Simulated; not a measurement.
# EuO (Fm-3m): phonons against volume, part 4 of 5

Aim: how the vibrations of EuO shift with volume, and the expansion that follows.

DFT PBEsol+U, scalar-relativistic, plane waves, PAW.

So far. Step 10 (Lattice dynamics at this volume, V/V0 0.985): No mode is imaginary beyond numerical noise at the solved wavevectors. The highest zone-centre mode (no LO–TO term) moved by +6.3 % for a volume change of -1.5 %.

### 13. Single point at a scaled cell, V/V0 0.97

Symmetry fixes every atom, so a single point at the scaled cell gives the energy and pressure of this member.

The cell differs from the one that the last finished run ended in (a 3.632 → 3.560 Å, b 3.632 → 3.560 Å, c 3.632 → 3.560 Å).

File input.yaml:

```yaml
crystal:
  lattice:
    - [0.0, 2.5172956105, 2.5172956105]
    - [2.5172956105, 0.0, 2.5172956105]
    - [2.5172956105, 2.5172956105, 0.0]
  atoms:
    - { symbol: Eu, position: [0.0, 0.0, 0.0], spin: -7.41 }
    - { symbol: O, position: [0.5, 0.5, 0.5] }
kpoints:
  mp_grid: { grid: [16, 16, 16] }
hamiltonian:
  xc: pbesol
  hubbard:
    sites: [{ species: Eu, l: f, u_eff: 6.0 }]
    projectors: ortho-atomic
scf:
  occupations: { method: gaussian, width: 0.15 }
  lower_state_search: "off"
output:
  forces: true
  stress: true
  eigenvalues: true
  populations: true
  write_density: true
  write_potential: true
  elf: true
  volumetric_format: npy
magnetization:
  spin_polarized: true
```

On the command line:

```sh
$ dft run input.yaml --threads 8 --pin off --max-ram 16384MiB --backend cpu --events-out ev --progress --plain --runs-dir out
```

Numbers of over 12 decimals in the logs are rounded to 6 here.

The log of the run:

```text
[...]
Crystal: 2 atoms, lattice volume = 31.903 Å³
Basis set: ecut = 420 eV, 609 PW (Γ), exchange–correlation on 48×48×48 points (8 copies of the dense FFT grid, shifted against one another)
Bands: 20, of which v1, the nominal top of the filled ones, is band 12 counted from 1 (11 counted from 0)
Symmetry: 48 space group operations
[...]
k-point 144 ↓: bands = [... 8 lower, 12.7131, 12.7131, 12.8393, 12.8393, 12.9233, 12.9545, 13.0353, 16.9564, ... 4 higher]
Occupation matrices written to <dir>
--- Löwdin populations: 2 sites ---
  site symbol       q [e]    m [muB]
     0     Eu     16.3949    -7.1038
     1      O      6.5547     0.1151
  spilling = 0.002193 (of n_electrons = 23.000000)
[key lines of the parts left out:]
SCF converged after 12 iterations
Magnetization: -7.0000 μB (8.0000 up, 15.0000 down)
Free energy (F): -9227.955363 eV
Fermi energy:    13.818913 eV
P = ⅓ Tr σ = 3.1004 GPa (31.004 kbar)
```

Elapsed: 2.9 s, on 8 threads of Arm Neoverse V1, shared host; peak memory 0.52 GiB; 19 s of CPU time.

The cell carries a net spin moment of 7.00 μB and an absolute one of 7.21 μB.

### 14. Lattice dynamics at this volume, V/V0 0.97

Phonons at this volume give one point of F(V, T); meshes stay fixed along the series.

input.yaml, the sections that differ from step 13:

```yaml
crystal:
  lattice:
    - [0.0, 2.5172956105, 2.5172956105]
    - [2.5172956105, 0.0, 2.5172956105]
    - [2.5172956105, 2.5172956105, 0.0]
  atoms:
    - { symbol: Eu, position: [0.0, 0.0, 0.0], spin: -7.39 }
    - { symbol: O, position: [0.5, 0.5, 0.5] }
scf:
  occupations: { method: gaussian, width: 0.15 }
  lower_state_search: "off"
  convergence: { dr2_threshold: 1.0e-10 }
output:
  eigenvalues: true
  populations: true
phonons:
  method: dfpt
  qmesh: [4, 4, 4]
  temperatures: { t_max: 1000, t_step: 50 }
  qpath:
    path:
      - [[0.0, 0.0, 0.0], [0.5, 0.0, 0.5], [0.625, 0.25, 0.625]]
      - [[0.375, 0.375, 0.75], [0.0, 0.0, 0.0], [0.5, 0.5, 0.5], [0.5, 0.25, 0.75], [0.5, 0.0, 0.5]]
    npoints: 10
# kpoints, hamiltonian, magnetization: as in step 13
```

The log of the run:

```text
Engine: dft, aarch64-unknown-linux-gnu
Pseudopotentials: kind: paw
Pseudopotential: Eu, paw, valence charge 17, recommended cutoff 420 eV (normal), Eu.paw
Pseudopotential: O, paw, valence charge 6, recommended cutoff 420 eV (normal), O.paw
Functional definition: PBEsol
  exchange = pbesol_x
  correlation = pbesol_c
Crystal: 2 atoms, lattice volume = 31.903 Å³
Basis set: ecut = 420 eV, 609 PW (Γ), exchange–correlation on 48×48×48 points (8 copies of the dense FFT grid, shifted against one another)
Bands: 20, of which v1, the nominal top of the filled ones, is band 12 counted from 1 (11 counted from 0)
Symmetry: 48 space group operations
k-points: 349 of 4096 (irreducible under 8 space group operations, time reversal used)
Non-local potential: Eu, projectors of the file, l = 0: 3, l = 1: 2, l = 2: 2, l = 3: 3
Non-local potential: O, projectors of the file, l = 0: 2, l = 1: 2, l = 2: 1
PAW form: soft (Blöchl's): semilocal exchange-correlation on the pseudo side does not see the compensation charge
PAW frozen core: Eu, regenerated for the run's functional, and the local potential with it (the file was generated under x = pbe(κ = 0.804, μ = 0.219515), c = pbe(β = 0.066725))
PAW frozen core: O, regenerated for the run's functional, and the local potential with it (the file was generated under x = pbe(κ = 0.804, μ = 0.219515), c = pbe(β = 0.066725))
PAW one-centre angular grid: Eu, 590 points (default); XC on 64 Gauss nodes
PAW one-centre angular grid: O, 110 points (default); XC on 64 Gauss nodes
Initial density: superposition of atomic densities (chi_scale 0.1, normalization cell)
Starting moments: Σ|m| = 7.39 μB on 1 of 2 sites
Initial wavefunctions: pseudopotential atomic-orbital guess
Functional: x = pbesol(κ = 0.804, μ = 0.123457), c = pbesol(β = 0.046)
SCF iter   1: F=—  HF=-9226.901835 eV  |F-HF|=—  |Δ(HF+E_count)|=         —  Δρ=3.48e-1 (↑2.71e-1 ↓3.48e-1)  dr2=6.08e0  dr2_m=2.71e1  M=-7.000 μB ∫|m|=7.232 μB  β_m=1.00  ethr=3.10e-3  ⟨swp⟩=5.0  Hψ=56198  notcnv=0
preconditioner: auto → none  [insulator: Δε(μ)=1.354 eV  Ē_g=15.408 eV  σ=0.150 eV  W_gap=1.00  n_scr=14 (ndim 8)  ℏωp=30.1 eV  f_vac=0.000  D(μ)=0.00/eV (n_scr^D=0)  ε∞_Penn≈4.8]
SCF iter   2: F=—  HF=-9219.814093 eV  |F-HF|=—  |Δ(HF+E_count)|=    7.09e0  Δρ=4.89e-2 (↑3.06e-2 ↓4.89e-2)  dr2=3.36e-1  dr2_m=3.36e-1  M=-7.000 μB ∫|m|=7.230 μB  β_m=1.00  ethr=3.10e-3  ⟨swp⟩=3.2  Hψ=41024  notcnv=0  defer=838
preconditioner: auto → Kerker (q_TF=auto, 2.583 Å⁻¹)  [metal: Δε(μ)=0.116 eV  Ē_g=14.872 eV  σ=0.150 eV  W_gap=0.41  n_scr=14 (ndim 8)  ℏωp=30.1 eV  f_vac=0.000  D(μ)=0.02/eV (n_scr^D=0)]
spin=Collinear: Kerker preconditioning applied to the charge; magnetization (m = ρ↑ − ρ↓) channel mixes plain (no charge-response kernel on spin).
[...]
SCF iter  11: F=—  HF=-9227.955362 eV  |F-HF|=—  |Δ(HF+E_count)|=   3.05e-6  Δρ=2.75e-5 (↑2.58e-5 ↓2.75e-5)  dr2=6.06e-7  dr2_m=6.96e-8  M=-7.000 μB ∫|m|=7.214 μB  β_m=0.93  ethr=1.32e-8  ⟨swp⟩=2.0  Hψ=20746  notcnv=0  defer=988
SCF iter  12: F=—  HF=-9227.955363 eV  |F-HF|=—  |Δ(HF+E_count)|=   4.63e-7  Δρ=6.18e-6 (↑5.56e-6 ↓6.18e-6)  dr2=2.50e-8  dr2_m=4.08e-9  M=-7.000 μB ∫|m|=7.214 μB  β_m=0.96  ethr=2.64e-9  ⟨swp⟩=2.8  Hψ=20938  notcnv=0  defer=984
SCF iter  13: F=—  HF=-9227.955363 eV  |F-HF|=—  |Δ(HF+E_count)|=   3.01e-8  Δρ=1.14e-6 (↑1.14e-6 ↓1.10e-6)  dr2=4.75e-10  dr2_m=2.68e-10  M=-7.000 μB ∫|m|=7.214 μB  β_m=0.98  ethr=1.09e-10  ⟨swp⟩=2.3  Hψ=19847  notcnv=0  defer=984
SCF iter  14: F=-9227.955363 eV  HF=-9227.955363 eV  |F-HF|=9.09e-12  |Δ(HF+E_count)|=  1.26e-10  Δρ=3.28e-7 (↑6.96e-8 ↓3.28e-7)  dr2=2.01e-11  dr2_m=1.04e-11  M=-7.000 μB ∫|m|=7.214 μB  ethr=1.00e-12  ⟨swp⟩=13.7  Hψ=83669  notcnv=0
SCF 1 converged in 14 iterations: F = -9227.955363 eV  dr2 = 2.01e-11
[...]
k-points: 145 of 4096
[...]
Starting moments: Σ|m| = 7.39 μB on 1 of 2 sites; this step starts from the density that it was given
[...]
spin=Collinear: Kerker preconditioning applied to the charge; magnetization (m = ρ↑ − ρ↓) channel mixes plain (no charge-response kernel on spin).
[...]
SCF 2 converged in 2 iterations: F = -9227.955363 eV  dr2 = 2.08e-11
phonons: the bands overlap, so this run is a metal and interpolates without the dipole-dipole term. If the crystal is really an insulator or semiconductor, its LO-TO splitting is missing
DFPT response loops at Γ: preconditioner auto → Kerker (q_TF=auto, 2.583 Å⁻¹) (partly filled bands, converged f_vac=0.000); β = 1.00, the filter's whole step (`scf.mixing.beta` (0.30) is not read by the response loops under this deck's `scf.mixing.preconditioner`; to damp them name `kerker` or `kerker_dos`, under which they read `scf.mixing.beta`, and type it under 1.00, their step now; both keys bind the ground state too); Broyden in place of MSR1
NSCF: frozen V_eff on 145 k-points
NSCF: frozen V_eff on 1632 k-points
DFPT response loops at q = (0, 0, 0.25) (fractional): preconditioner auto → Kerker (q_TF=auto, 2.583 Å⁻¹) (partly filled bands, converged f_vac=0.000); β = 1.00, the filter's whole step (`scf.mixing.beta` (0.30) is not read by the response loops under this deck's `scf.mixing.preconditioner`; to damp them name `kerker` or `kerker_dos`, under which they read `scf.mixing.beta`, and type it under 1.00, their step now; both keys bind the ground state too); Anderson in place of MSR1
NSCF: frozen V_eff on 834 k-points
DFPT response loops at q = (0, 0, -0.5) (fractional): mixed as the last ones told, above
NSCF: frozen V_eff on 1296 k-points
DFPT response loops at q = (0, 0.25, 0.25) (fractional): mixed as the last ones told, above
NSCF: frozen V_eff on 4352 k-points
DFPT response loops at q = (0, 0.25, -0.5) (fractional): mixed as the last ones told, above
NSCF: frozen V_eff on 2320 k-points
DFPT response loops at q = (0, 0.25, -0.25) (fractional): mixed as the last ones told, above
NSCF: frozen V_eff on 698 k-points
DFPT response loops at q = (0, -0.5, -0.5) (fractional): mixed as the last ones told, above
NSCF: frozen V_eff on 1178 k-points
DFPT response loops at q = (0.25, -0.5, -0.25) (fractional): mixed as the last ones told, above
```

Run time: 12 min. Hardware: 8 threads; peak memory 10 GiB.

The run was cut off at its time limit.

The program's message: “Warning: RAYON”

### 15. A cell at another volume, V/V0 1.05

Symmetry fixes every atom, so a single point at the scaled cell gives the energy and pressure of this member.

The cell differs from the one that the last finished run ended in (a 3.560 → 3.655 Å, b 3.560 → 3.655 Å, c 3.560 → 3.655 Å).

input.yaml, the sections that differ from step 14:

```yaml
crystal:
  lattice:
    - [0.0, 2.5846797489, 2.5846797489]
    - [2.5846797489, 0.0, 2.5846797489]
    - [2.5846797489, 2.5846797489, 0.0]
  atoms:
    - { symbol: Eu, position: [0.0, 0.0, 0.0], spin: -7.41 }
    - { symbol: O, position: [0.5, 0.5, 0.5] }
scf:
  occupations: { method: gaussian, width: 0.15 }
  lower_state_search: "off"
output:
  forces: true
  stress: true
  eigenvalues: true
  populations: true
  write_density: true
  write_potential: true
  elf: true
  volumetric_format: npy
# kpoints, hamiltonian, magnetization: as in step 14
# phonons: removed
```

The log of the run:

```text
[...]
Crystal: 2 atoms, lattice volume = 34.534 Å³
Basis set: ecut = 420 eV, 645 PW (Γ), exchange–correlation on 50×50×50 points (8 copies of the dense FFT grid, shifted against one another)
Bands: 20, of which v1, the nominal top of the filled ones, is band 12 counted from 1 (11 counted from 0)
Symmetry: 48 space group operations
[...]
k-point 144 ↓: bands = [... 8 lower, 11.4288, 11.4288, 11.5304, 11.5304, 11.5951, 11.6179, 11.7040, 15.6264, ... 4 higher]
Occupation matrices written to <dir>
--- Löwdin populations: 2 sites ---
  site symbol       q [e]    m [muB]
     0     Eu     16.3432    -7.0969
     1      O      6.6019     0.1079
  spilling = 0.002389 (of n_electrons = 23.000000)
[key lines of the parts left out:]
SCF converged after 13 iterations
Magnetization: -7.0000 μB (8.0000 up, 15.0000 down)
Free energy (F): -9227.942179 eV
Fermi energy:    12.512567 eV
P = ⅓ Tr σ = -4.2102 GPa (-42.102 kbar)
```

Elapsed: 3.1 s, on 8 threads; peak memory 0.54 GiB; 20 s of CPU time.

The cell carries a net spin moment of 7.00 μB and an absolute one of 7.20 μB.

(Part 4 of 5 ends here.)

[Logs are printed without paths, hosts, clocks, repeated set-up lines and the standing remarks that a program may print on its own settings, such as how far it seeks lower states.]

[Hosts, paths, dates, database ids (printed as entryN), source tags and the programs' standing remarks are cut or masked in the printed files.]

[A step with changed settings may run another functional than the one named; its input shows which.]

[Of the runs on displaced cells, only some may be shown.]
